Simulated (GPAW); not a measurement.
# Near-edge structure at the Cl K edge of RbCl (Pm-3m), part 3 of 3

What does one-electron theory with a core hole give for the Cl K edge of RbCl (Pm-3m)?

GPAW 26.7.0; X-ray absorption from dipole matrix elements to empty bands, plane-wave PAW LDA.

So far. Step 5 (Spectrum with FCH, Cl atom 2): The hole costs E(hole) − E(ground) = 2820.22 eV, and the lowest empty level of the hole cell on the spectrum's mesh lies at 7.07 eV, which puts the zero at 2827.29 eV. One term is added: -17.80 eV, since the hole is spin-paired here and a spin-polarised one costs that much less in the free atom (computed apart). The photon energy is then 2809.49 eV.

## 8. Spectrum with FCH, Cl atom 2

A smaller cell brings the holes closer; here they are 5.3 Å apart.

Changed against the first core-hole run: supercell atoms from 16 to 4; the field's mesh follows (3×3×3 to 5×5×5).

Input file xas.py:

```python
import numpy as np
from ase import Atoms
from ase.parallel import parprint, paropen
from gpaw import GPAW, PW, FermiDirac, Mixer, MixerDif, setup_paths
from gpaw.test import gen
setup_paths.insert(0, '.')
gen('Cl', name='fch1s', xcname='LDA', corehole=(1, 0, 1), write_xml=True)
from gpaw.mpi import world
world.barrier()

atoms = Atoms('Rb2Cl2',
    cell=[[3.74, 0, 3.74],
     [0, 3.74, 3.74],
     [-3.74, 0, 3.74]],
    scaled_positions=[[0, 0, 0],
     [0.5, 0, 0.5],
     [0.25, 0.5, 0.75],
     [0.75, 0.5, 0.25]],
    pbc=True)
atoms.calc = calc = GPAW(legacy_gpaw=True, mode=PW(430), xc='LDA', setups={2: 'fch1s'},
    kpts={'size': (5, 5, 5), 'gamma': True}, occupations=FermiDirac(0.02),
    charge=0, mixer=Mixer(0.1, 5, 50), maxiter=150,
    convergence={'density': 0.0001}, txt='scf.txt')
energy = atoms.get_potential_energy() + calc.get_reference_energy()
ef = calc.get_fermi_level()
out = dict(energy=energy, fermi=ef, forces=atoms.get_forces().tolist())
parprint(f'all-electron energy {energy:.4f} eV, Fermi level {ef:.4f} eV')
ev = np.array([[calc.get_eigenvalues(k, s) for k in range(len(calc.get_ibz_k_points()))] for s in range(calc.get_number_of_spins())])
out['homo'], out['lumo'], out['counts'] = ev[ev < ef].max(), ev[ev > ef].min(), sorted(set((ev < ef).sum((0, 2)).tolist()))
out['filled'] = (ev[:, 0] < ef).sum(1).tolist()

from ase.units import Ha
from gpaw.xas import dipole_matrix_elements
nb = int(calc.get_number_of_electrons() / 2) + 65
top, nb = nb, nb + 8 + nb // 12
nscf = calc.fixed_density(kpts={'size': (6, 6, 6), 'gamma': True}, nbands=nb,
    convergence={'bands': top, 'eigenstates': 1e-5}, maxiter=60, txt='nscf.txt')
cell = atoms.cell.array
ops = [cell.T @ U.T @ np.linalg.inv(cell.T) for U in nscf.wfs.kd.symmetry.op_scc]
filled = [16]  # bands filled in the ground state, by spin
E = np.arange(-6, 34, 0.1)
fwhm = np.interp(E, [4, 25], [0.9, 3.5])
Y, X, zero, highest = 0, 0, 1e9, 1e9
for spin in range(nscf.get_number_of_spins()):
    wfs = nscf.wfs
    A = dipole_matrix_elements(wfs.setups[2])
    eps = np.zeros((wfs.kd.nibzkpts, nb))
    d = np.zeros((3, A.shape[1], wfs.kd.nibzkpts, nb), complex)
    for kpt in wfs.kpt_u:
        if kpt.s == spin and 2 in kpt.P_ani:
            eps[kpt.k] = kpt.eps_n * Ha
            d[:, :, kpt.k] = (kpt.weight * wfs.nspins / 2) ** 0.5 * np.inner(A, kpt.P_ani[2])
    world.sum(eps)
    world.sum(d)
    T = np.einsum('amkn,bmkn->abkn', d, d.conj()).real
    T = sum(np.einsum('ai,ijkn,bj->abkn', R, T, R) for R in ops) / len(ops)
    empty = np.ones_like(eps, bool) & (np.arange(nb) >= filled[spin])
    zero, highest = min(zero, eps[empty].min()), min(highest, eps[:, top - 1].min())
    lines = [(eps, T, empty)] if spin == 0 else lines + [(eps, T, empty)]
for eps, T, empty in lines:
    f = np.einsum('aakn->akn', T).reshape(3, -1)
    x = eps.ravel() - zero
    w = np.interp(x, E, fwhm) / 2.35482
    g = np.exp(-0.5 * ((E[:, None] - x) / w) ** 2) / (w * (2 * np.pi) ** 0.5)
    Y = Y + (f * empty.ravel()) @ g.T
    X = X + (f * ~empty.ravel()) @ g.T
out.update(E=E.round(2).tolist(), xas=Y.tolist(), xes=X.tolist(), zero=zero, valid=highest - zero, nk=len(eps), nb=nb)
for i in range(0, len(E), 10):
    parprint(f'{E[i]:7.2f}', *(f'{v:10.3e}' for v in Y[:, i]))
import json
with paropen('out.json', 'w') as f:
    json.dump(out, f)
```

The run is started by

```bash
$ OMP_NUM_THREADS=1 mpirun -n 4 gpaw python xas.py
```

Numbers of over 12 decimals in the logs are rounded to 6 here.

The program printed:

```text
Input parameters:
  convergence: {density: 0.0001}
  kpts: {gamma: True,
         size: (5, 5, 5)}
  maxiter: 150
  mixer: {backend: pulay,
          beta: 0.1,
          method: separate,
          nmaxold: 5,
          weight: 50}
  mode: {ecut: 430.0,
         name: pw}
  occupations: {fixmagmom: False,
                name: fermi-dirac,
                width: 0.02}
  setups: {2: fch1s}

Initialize ...

[...]
*p    :     0.179039
*d    :     0.000000
--------------------------------

Diagonalizing with gridspacing h=0.050

state   all-electron     PAW
-------------------------------
3s:      -1.303438    -1.304343
3p:      -0.820961    -0.822054
*d:                   -0.151956
*f:                   -0.015229
-------------------------------
all-electron energy -184246.6081 eV, Fermi level 4.3600 eV
[...]
32.00  1.605e-06  1.605e-06  1.605e-06
  33.00  1.638e-06  1.638e-06  1.638e-06
[key lines of the parts left out:]
Converged after 15 iterations.
Dipole moment: (-0.531272, -0.000000, -0.000000) |e|*Ang
Free energy:    -30.904367
Fermi level: 4.35997
```

The job ended after 17 s (4 MPI ranks of Arm Neoverse V2, shared host; peak memory 0.22 GiB).

```csv
E (eV),first run,this run
-2.0,0.00,0.00
-1.0,0.00,0.00
0.0,0.01,0.01
1.0,0.36,0.14
2.0,1.53,0.91
3.0,1.81,1.16
4.0,2.26,1.79
5.0,1.85,3.09
6.0,0.80,1.60
7.0,0.41,0.41
8.0,0.27,0.26
9.0,0.42,0.44
10.0,0.68,0.72
11.0,0.69,0.72
12.0,0.75,0.74
13.0,0.76,0.75
14.0,0.86,0.85
15.0,1.01,0.95
16.0,1.03,1.04
17.0,1.09,1.20
18.0,1.28,1.34
19.0,1.33,1.29
20.0,1.12,1.14
21.0,0.89,1.02
22.0,0.80,0.95
23.0,0.80,0.93
24.0,0.87,0.98
25.0,1.00,1.05
26.0,1.09,1.09
27.0,1.06,1.08
28.0,0.96,1.02
29.0,0.88,0.94
```

Against the first run the r.m.s. difference is 35 %. A shift of +0.6 eV leaves 20 %. The highest intensity below 16 eV goes from 4.4 eV (2.48) to 4.9 eV (3.09).

The photon energy of the zero moves by -0.51 eV.

## 9. With and without the hole

Both curves are counted from their own zero, so only the shift of weight within the empty states shows.

```csv
E (eV),no hole,FCH
-2.0,0.00,0.00
-1.0,0.00,0.00
0.0,0.00,0.01
1.0,0.26,0.36
2.0,0.88,1.53
3.0,1.08,1.81
4.0,1.46,2.26
5.0,3.12,1.85
6.0,1.91,0.80
7.0,0.88,0.41
8.0,0.45,0.27
9.0,0.61,0.42
10.0,0.81,0.68
11.0,0.63,0.69
12.0,0.71,0.75
13.0,0.67,0.76
14.0,0.71,0.86
15.0,0.89,1.01
16.0,0.94,1.03
17.0,0.97,1.09
18.0,1.12,1.28
19.0,1.23,1.33
20.0,1.15,1.12
21.0,1.00,0.89
22.0,0.90,0.80
23.0,0.85,0.80
24.0,0.85,0.87
25.0,0.94,1.00
26.0,1.04,1.09
27.0,1.06,1.06
28.0,0.99,0.96
29.0,0.90,0.88
```

With each curve scaled to its own mean, the area from −2 to 6 eV with the hole is 8.4 against 7.9, and the centre of weight from −1 to 20 eV moves by +0.0 eV (first and strongest maxima below 20 eV: 5.1 eV (3.14), 9.8 eV (0.82) and 19.1 eV (1.23) without the hole, 4.4 eV (2.48) and 18.7 eV (1.35) with it); the shape changes all the same, by 40 % r.m.s.

## 10. What came out

```json
{"absorber and edge": "Cl K, atom 2 of the ground-state input (counted from 1)", "surroundings": "8 Rb at 3.24 Å (cubic, site symmetry m-3m)", "highest intensity below 16 eV": "4.4 eV above the zero, height 2.48", "photon energy of the zero, with the added terms": "2809.5 eV (raw 2827.3 eV; LDA puts this hole about 10 eV below PBE, itself good to a few eV)"}
```

What this shows: The Cl K edge of atom 2, with 8 Rb at 3.24 Å (cubic, site symmetry m-3m), has its highest intensity of the first 16 eV at 4.4 eV above the zero, near 2814 eV in photon energy (LDA puts this hole about 10 eV below PBE, itself good to a few eV), 2.5 times the mean level of the first 20 eV (Gaussian full width 0.9 eV up to 4 eV, rising linearly to 3.5 eV at 25 eV). With each curve scaled to its own mean, the area from −2 to 6 eV with the hole is 8.4 against 7.9, and the centre of weight from −1 to 20 eV moves by +0.0 eV (first and strongest maxima below 20 eV: 5.1 eV (3.14), 9.8 eV (0.82) and 19.1 eV (1.23) without the hole, 4.4 eV (2.48) and 18.7 eV (1.35) with it); the shape changes all the same, by 40 % r.m.s. The neutral-cell energy lies +0.7 eV from the charged-cell zero, a gap made of the charged-cell error and of where the added electron settles. Changing the supercell atoms from 16 to 4 alters the shape by 35 % r.m.s., so the choice matters here. The mesh is coarse (0.28 Å⁻¹ between points), so small maxima may be mesh ripples. Lifetime broadening is put in by hand, and intensities beyond about 20 eV depend on it and on the partial waves. The structure is a published determination, not relaxed.

[Banner, clock and machine lines of the logs are left out without a mark of their own.]

[Logs are printed without paths, hosts, clocks, repeated set-up lines and the standing remarks that a program may print on its own settings, such as how far it seeks lower states.]

[Hosts, paths, dates, database ids (printed as entryN), source tags and the programs' standing remarks are cut or masked in the printed files.]

[Lists of maxima count a maximum above −3 eV only where it reaches 4 % of the highest in the window and stands out from its surroundings by 2 % of it (1.5 % where it reaches 55 %); shoulders and weaker maxima are passed over, and of the rest the first, up to two pre-edge ones and the few strongest are named.]
